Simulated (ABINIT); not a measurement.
# A GW run on CaH2O2 (C2) in ABINIT, with inputs changed, part 2 of 2

A base run on CaH2O2 (C2), then changed inputs.

ABINIT 10.8.3; PBEsol and many-body steps on it, plane waves. Known limits of the many-body steps: not at the basis limit; coarse k mesh.

So far. Step 3 (Base): The gap on the mesh goes from 4.07 eV to 6.62 eV, a correction of +2.55 eV. Step 4 (Broadening of the poles): Against G0W0 in ABINIT (4×4×2 mesh, 30 bands, screening to 87.1 eV, Godby-Needs plasmon pole), the gap moves by +0.000 eV.

## Step 6: Scissors in G

Level of this step: G0W0 on PBEsol, plane waves, norm-conserving pseudopotentials (ABINIT).

run.abi reads:

```
acell 3*1.0 Angstrom
rprim 
  3.158491000000 -1.795717000000 -0.000000000000
  3.158491000000 1.795717000000 -0.000000000000
  -0.632559000000 -0.000000000000 4.971124000000
ntypat 3
znucl 20 1 8
natom 5
typat 1 2 2 3 3
xred 
  0.945035000000 0.054965000000 0.000000000000
  0.146910000000 0.430865000000 0.583473000000
  0.569135000000 0.853090000000 0.416527000000
  0.254064000000 0.361237000000 0.769702000000
  0.638763000000 0.745936000000 0.230298000000
pp_dirpath "pseudos"
pseudos "Ca.upf, H.upf, O.upf"
ecut 36
ngkpt 4 4 2
nshiftk 1
shiftk 0 0 0
kptopt 1
chksymbreak 0
istwfk *1
occopt 1
irdwfk 1
optdriver 4
nband 30
gwcalctyp 0
ecutsigx 36
symsigma 1
nkptgw 2
kptgw 
  0.0000000000 0.0000000000 0.5000000000
  0.0000000000 0.0000000000 0.0000000000
bdgw 
  11 14
  11 14
ecuteps 3.2
irdscr 1
ppmodel 1
mbpt_sciss 0.5 eV
indata_prefix "in"
outdata_prefix "out"
tmpdata_prefix "tmp"
```

Run with:

```sh
> OMP_NUM_THREADS=1 mpirun -n 4 abinit run.abi > log
```

Output:

```text
.Version 10.8.3 of ABINIT. v10.8.2 released Aug 2026.

 Symmetries : space group C2 (#  5); Bravais mC (1-face-center monocl.)
[... echo of the input left out ...]
== DATASET  1 ==================================================================
-   mpi_nproc: 4, omp_nthreads: 1 (-1 if OMP is not activated)

--- !DatasetInfo
iteration_state: {dtset: 1, }
dimensions: {natom: 5, nkpt: 14, mband: 30, nsppol: 1, nspinor: 1, nspden: 1, mpw: 3966, }
cutoff_energies: {ecut:  36.0, pawecutdg:  -1.0, }
electrons: {nelect:   2.40000000E+01, charge:   0.00000000E+00, occopt:   1.00000000E+00, tsmear:   1.00000000E-02, }

 SIGMA: Calculation of the GW corrections

 Based on a program developped by R.W. Godby, V. Olevano, G. Onida, and L. Reining.
 Incorporated in ABINIT by V. Olevano, G.-M. Rignanese, and M. Torrent.
.Using double precision arithmetic ; gwpc =  8

[... cell and pseudopotentials left out ...]
--------------------------------------------------------------------------------

 ==== K-mesh for the wavefunctions ====
 Number of points in the irreducible wedge :    14
[... list of points left out ...]
 Together with  2 symmetry operations and time-reversal symmetry
 yields    32 points in the full Brillouin Zone.

 ==== Q-mesh for screening function ====
 Number of points in the irreducible wedge :    14
[... list of points left out ...]
 Together with  2 symmetry operations and time-reversal symmetry
 yields    32 points in the full Brillouin Zone.

 vcoul_init : cutoff-mode = AUXILIARY_FUNCTION
 q-points for optical limit:   1
     1)      0.000010    0.000020    0.000030
 setmesh: FFT mesh size selected  =    40x   40x   54
          total number of points  =        86400

 Number of electrons calculated from density =   24.0000; Expected =   24.0000
[...]
max omega for Sigma on real axis  [eV]           0.00
 zcut for avoiding poles [eV]                     0.10
 scissor energy [eV]                              0.50

 EPSILON^-1 parameters (SCR file):
 dimension of the eps^-1 matrix on file            103
 dimension of the eps^-1 matrix used               103
 number of plane-waves for wavefunctions          3933
 number of bands                                    30
 number of q-points in IBZ                          14
 number of frequencies                               2
 number of real frequencies                          1
 number of imag frequencies                          1

 matrix elements of self-energy operator (all in [eV])

 Perturbative Calculation

--- !SelfEnergy_ee
iteration_state: {dtset: 1, }
kpoint     : [   0.000,    0.000,    0.500, ]
spin       : 1
KS_gap     :    5.606
QP_gap     :    8.447
Delta_QP_KS:    2.841
data: !SigmaeeData |
     Band     E0 <VxcDFT>   SigX SigC(E0)      Z dSigC/dE  Sig(E)    E-E0       E
       11   0.362 -18.684 -24.608   4.657   0.795  -0.257 -19.692  -1.008  -0.646
       12   0.700 -19.190 -25.166   4.749   0.796  -0.257 -20.166  -0.976  -0.276
       13   6.307 -10.698  -6.128  -2.478   0.857  -0.167  -8.833   1.865   8.172
[...]
--- !SelfEnergy_ee
iteration_state: {dtset: 1, }
kpoint     : [   0.000,    0.000,    0.000, ]
spin       : 1
KS_gap     :    4.124
QP_gap     :    6.672
Delta_QP_KS:    2.547
data: !SigmaeeData |
     Band     E0 <VxcDFT>   SigX SigC(E0)      Z dSigC/dE  Sig(E)    E-E0       E
[...]
13   4.774  -9.709  -5.399  -2.516   0.867  -0.154  -8.087   1.622   6.396
       14   8.269 -14.143  -7.115  -3.011   0.847  -0.180 -10.663   3.480  11.750

== END DATASET(S) ==============================================================
================================================================================

 -outvars: echo values of variables after computation  --------
           etotal      0.0000000000E+00
            nband          30
             nkpt          14
          spgroup           5
 [... the other variables as echoed above ...]

 Calculation completed.
```

Elapsed: 3.7 s, on 4 MPI ranks of Arm Neoverse V1, shared host; peak memory 0.56 GiB.

This step gave:

```
G0W0 gap on the points computed              : 6.672 eV
starting gap on the mesh                     : 4.073 eV
k of the valence top                         : 0, 0, 0.5
k of the conduction bottom                   : 0, 0, 0
Z at the valence top                         : 0.796
Z at the conduction bottom                   : 0.867
least direct G0W0 gap on the computed points : 6.672 eV
```

## Step 7: Smaller part of the screening matrix

run.abi: that of step 6 with these lines changed.

```diff
@@ -38,6 +38,5 @@
   11 14
-ecuteps 3.2
+ecuteps 0.8
 irdscr 1
 ppmodel 1
-mbpt_sciss 0.5 eV
 indata_prefix "in"
```

Output:

```text
.Version 10.8.3 of ABINIT. v10.8.2 released Aug 2026.

 Symmetries : space group C2 (#  5); Bravais mC (1-face-center monocl.)
[... echo of the input left out ...]
== DATASET  1 ==================================================================
-   mpi_nproc: 4, omp_nthreads: 1 (-1 if OMP is not activated)

--- !DatasetInfo
iteration_state: {dtset: 1, }
dimensions: {natom: 5, nkpt: 14, mband: 30, nsppol: 1, nspinor: 1, nspden: 1, mpw: 3966, }
cutoff_energies: {ecut:  36.0, pawecutdg:  -1.0, }
electrons: {nelect:   2.40000000E+01, charge:   0.00000000E+00, occopt:   1.00000000E+00, tsmear:   1.00000000E-02, }

 SIGMA: Calculation of the GW corrections

 Based on a program developped by R.W. Godby, V. Olevano, G. Onida, and L. Reining.
 Incorporated in ABINIT by V. Olevano, G.-M. Rignanese, and M. Torrent.
.Using double precision arithmetic ; gwpc =  8

[... cell and pseudopotentials left out ...]
--------------------------------------------------------------------------------

 ==== K-mesh for the wavefunctions ====
 Number of points in the irreducible wedge :    14
[... list of points left out ...]
 Together with  2 symmetry operations and time-reversal symmetry
 yields    32 points in the full Brillouin Zone.

 ==== Q-mesh for screening function ====
 Number of points in the irreducible wedge :    14
[... list of points left out ...]
 Together with  2 symmetry operations and time-reversal symmetry
 yields    32 points in the full Brillouin Zone.

 vcoul_init : cutoff-mode = AUXILIARY_FUNCTION
 q-points for optical limit:   1
     1)      0.000010    0.000020    0.000030
 setmesh: FFT mesh size selected  =    40x   40x   54
          total number of points  =        86400

 Number of electrons calculated from density =   24.0000; Expected =   24.0000
[...]
number of omega for Sigma on real axis              0
 max omega for Sigma on real axis  [eV]           0.00
 zcut for avoiding poles [eV]                     0.10

 EPSILON^-1 parameters (SCR file):
 dimension of the eps^-1 matrix on file            103
 dimension of the eps^-1 matrix used                15
 number of plane-waves for wavefunctions          3933
 number of bands                                    30
 number of q-points in IBZ                          14
 number of frequencies                               2
 number of real frequencies                          1
 number of imag frequencies                          1

 matrix elements of self-energy operator (all in [eV])

 Perturbative Calculation

--- !SelfEnergy_ee
iteration_state: {dtset: 1, }
kpoint     : [   0.000,    0.000,    0.500, ]
spin       : 1
KS_gap     :    5.606
QP_gap     :    9.680
Delta_QP_KS:    4.074
data: !SigmaeeData |
     Band     E0 <VxcDFT>   SigX SigC(E0)      Z dSigC/dE  Sig(E)    E-E0       E
       11   0.362 -18.684 -24.608   3.184   0.855  -0.169 -21.028  -2.344  -1.982
       12   0.700 -19.190 -25.166   3.171   0.857  -0.166 -21.595  -2.404  -1.704
       13   6.307 -10.698  -6.128  -2.657   0.872  -0.146  -9.029   1.669   7.976
[...]
--- !SelfEnergy_ee
iteration_state: {dtset: 1, }
kpoint     : [   0.000,    0.000,    0.000, ]
spin       : 1
KS_gap     :    4.124
QP_gap     :    7.886
Delta_QP_KS:    3.761
data: !SigmaeeData |
     Band     E0 <VxcDFT>   SigX SigC(E0)      Z dSigC/dE  Sig(E)    E-E0       E
[...]
13   4.774  -9.709  -5.399  -2.646   0.877  -0.140  -8.249   1.461   6.234
       14   8.269 -14.143  -7.115  -3.073   0.861  -0.161 -10.737   3.406  11.675

== END DATASET(S) ==============================================================
================================================================================

 -outvars: echo values of variables after computation  --------
           etotal      0.0000000000E+00
            nband          30
             nkpt          14
          spgroup           5
 [... the other variables as echoed above ...]

 Calculation completed.
```

Run time: 3.3 s. Hardware: 4 MPI ranks; peak memory 0.52 GiB.

Numbers from this step:

- G0W0 gap on the points computed: 7.885 eV
- starting gap on the mesh: 4.073 eV
- k of the valence top: 0, 0, 0
- k of the conduction bottom: 0, 0, 0
- Z at the valence top: 0.858
- Z at the conduction bottom: 0.877
- least direct G0W0 gap on the computed points: 7.885 eV

## Step 8: Screening cutoff above the file's

run.abi: that of step 7 with these lines changed.

```diff
@@ -38,3 +38,3 @@
   11 14
-ecuteps 0.8
+ecuteps 12.8
 irdscr 1
```

Output:

```text
.Version 10.8.3 of ABINIT. v10.8.2 released Aug 2026.

 Symmetries : space group C2 (#  5); Bravais mC (1-face-center monocl.)
[... echo of the input left out ...]
== DATASET  1 ==================================================================
-   mpi_nproc: 4, omp_nthreads: 1 (-1 if OMP is not activated)

--- !DatasetInfo
iteration_state: {dtset: 1, }
dimensions: {natom: 5, nkpt: 14, mband: 30, nsppol: 1, nspinor: 1, nspden: 1, mpw: 3966, }
cutoff_energies: {ecut:  36.0, pawecutdg:  -1.0, }
electrons: {nelect:   2.40000000E+01, charge:   0.00000000E+00, occopt:   1.00000000E+00, tsmear:   1.00000000E-02, }

 SIGMA: Calculation of the GW corrections

 Based on a program developped by R.W. Godby, V. Olevano, G. Onida, and L. Reining.
 Incorporated in ABINIT by V. Olevano, G.-M. Rignanese, and M. Torrent.
.Using double precision arithmetic ; gwpc =  8

[... cell and pseudopotentials left out ...]
--------------------------------------------------------------------------------

 ==== K-mesh for the wavefunctions ====
 Number of points in the irreducible wedge :    14
[... list of points left out ...]
 Together with  2 symmetry operations and time-reversal symmetry
 yields    32 points in the full Brillouin Zone.

 ==== Q-mesh for screening function ====
 Number of points in the irreducible wedge :    14
[... list of points left out ...]
 Together with  2 symmetry operations and time-reversal symmetry
 yields    32 points in the full Brillouin Zone.

 vcoul_init : cutoff-mode = AUXILIARY_FUNCTION
 q-points for optical limit:   1
     1)      0.000010    0.000020    0.000030
 setmesh: FFT mesh size selected  =    40x   40x   54
          total number of points  =        86400

 Number of electrons calculated from density =   24.0000; Expected =   24.0000
[...]
number of omega for Sigma on real axis              0
 max omega for Sigma on real axis  [eV]           0.00
 zcut for avoiding poles [eV]                     0.10

 EPSILON^-1 parameters (SCR file):
 dimension of the eps^-1 matrix on file            103
 dimension of the eps^-1 matrix used               103
 number of plane-waves for wavefunctions          3933
 number of bands                                    30
 number of q-points in IBZ                          14
 number of frequencies                               2
 number of real frequencies                          1
 number of imag frequencies                          1

 matrix elements of self-energy operator (all in [eV])

 Perturbative Calculation

--- !SelfEnergy_ee
iteration_state: {dtset: 1, }
kpoint     : [   0.000,    0.000,    0.500, ]
spin       : 1
KS_gap     :    5.606
QP_gap     :    8.391
Delta_QP_KS:    2.785
data: !SigmaeeData |
     Band     E0 <VxcDFT>   SigX SigC(E0)      Z dSigC/dE  Sig(E)    E-E0       E
       11   0.362 -18.684 -24.608   4.647   0.795  -0.258 -19.700  -1.016  -0.653
       12   0.700 -19.190 -25.166   4.739   0.795  -0.258 -20.174  -0.983  -0.283
       13   6.307 -10.698  -6.128  -2.468   0.857  -0.167  -8.897   1.802   8.108
[...]
--- !SelfEnergy_ee
iteration_state: {dtset: 1, }
kpoint     : [   0.000,    0.000,    0.000, ]
spin       : 1
KS_gap     :    4.124
QP_gap     :    6.620
Delta_QP_KS:    2.496
data: !SigmaeeData |
     Band     E0 <VxcDFT>   SigX SigC(E0)      Z dSigC/dE  Sig(E)    E-E0       E
[...]
13   4.774  -9.709  -5.399  -2.507   0.866  -0.155  -8.147   1.563   6.336
       14   8.269 -14.143  -7.115  -3.005   0.847  -0.180 -10.735   3.409  11.678

== END DATASET(S) ==============================================================
================================================================================

 -outvars: echo values of variables after computation  --------
           etotal      0.0000000000E+00
            nband          30
             nkpt          14
          spgroup           5
 [... the other variables as echoed above ...]

 Calculation completed.
```

It took 3.8 s on 4 MPI ranks; peak memory 0.56 GiB.

The run ended normally, though the input holds a fault or crude settings.

The fault put into this input: screening cutoff above the file's. It printed a gap of 6.62 eV, the value of the sound run: the program fell back on what its files hold, so an unchanged gap is no proof of convergence.

## Step 9: The runs together

Times are wall times on 4 MPI ranks of Arm Neoverse V1, shared host, good to a factor of about two. A run's time includes the screening step that it read.

| run | mesh | bands | screening cutoff (eV) | DFT gap (eV) | gap on the mesh (eV) | direct (eV) | ε∞ used | time |
| --- | --- | --- | --- | --- | --- | --- | --- | --- |
| base | 4×4×2 | 30 | 87.1 | 4.073 | 6.619 | 6.620 | 2.52 | 15 s |
| broadening of the poles | 4×4×2 | 30 | 87.1 | 4.073 | 6.619 | 6.620 | 2.52 | 15 s |
| exchange cutoff | 4×4×2 | 30 | 87.1 | 4.073 | 6.622 | 6.622 | 2.52 | 16 s |
| scissors in G | 4×4×2 | 30 | 87.1 | 4.073 | 6.672 | 6.672 | 2.52 | 15 s |
| smaller part of the screening matrix | 4×4×2 | 30 | 21.8 | 4.073 | 7.885 | 7.885 | 2.52 | 14 s |

## Step 10: Summary of results

| Quantity | Value |
| --- | --- |
| base | 6.619 eV |
| broadening of the poles | 6.619 eV |
| exchange cutoff | 6.622 eV |
| scissors in G | 6.672 eV |
| smaller part of the screening matrix | 7.885 eV |
| known limits | not at the basis limit; coarse k mesh |

What this shows: Broadening of the poles: no change against base (keys changed: zcut). Exchange cutoff: +0.003 eV against base (keys changed: ecutsigx). Scissors in G: +0.053 eV against base (keys changed: mbpt_sciss). Smaller part of the screening matrix: +1.266 eV against base (keys changed: ecuteps). Bands and cutoff are finite, so the gap is not at the basis limit. The miss can reach some tenths of an eV and take either sign; the mesh is an error of its own. In the G0W0 runs levels were corrected at 2 k points alone, so a gap called «on the mesh» is the least over those, and an edge elsewhere would be missed. The 4×4×2 mesh is coarse for this cell, which bears on the long-range parts of exchange and screening.

[Paths, hosts, dates, memory and timing lines, banners, echoed tables and standing remarks are left out of the program output.]

[Logs are printed without paths, hosts, clocks, repeated set-up lines and the standing remarks that a program may print on its own settings, such as how far it seeks lower states.]

[Runs of the session that timed out or met a known fault of the program may be left out.]

[Hosts, paths, dates, database ids (printed as entryN), source tags and the programs' standing remarks are cut or masked in the printed files.]

[G0W0 gaps are taken among the corrected bands and points alone; a level outside them can change the order at an edge.]

[Where the unnamed code stands beside ABINIT at settings called matched, ABINIT's density can come from a denser mesh and the files from another edition; pairs whose starting gaps differed by over 0.03 eV were left out, so agreement reads better than it is.]
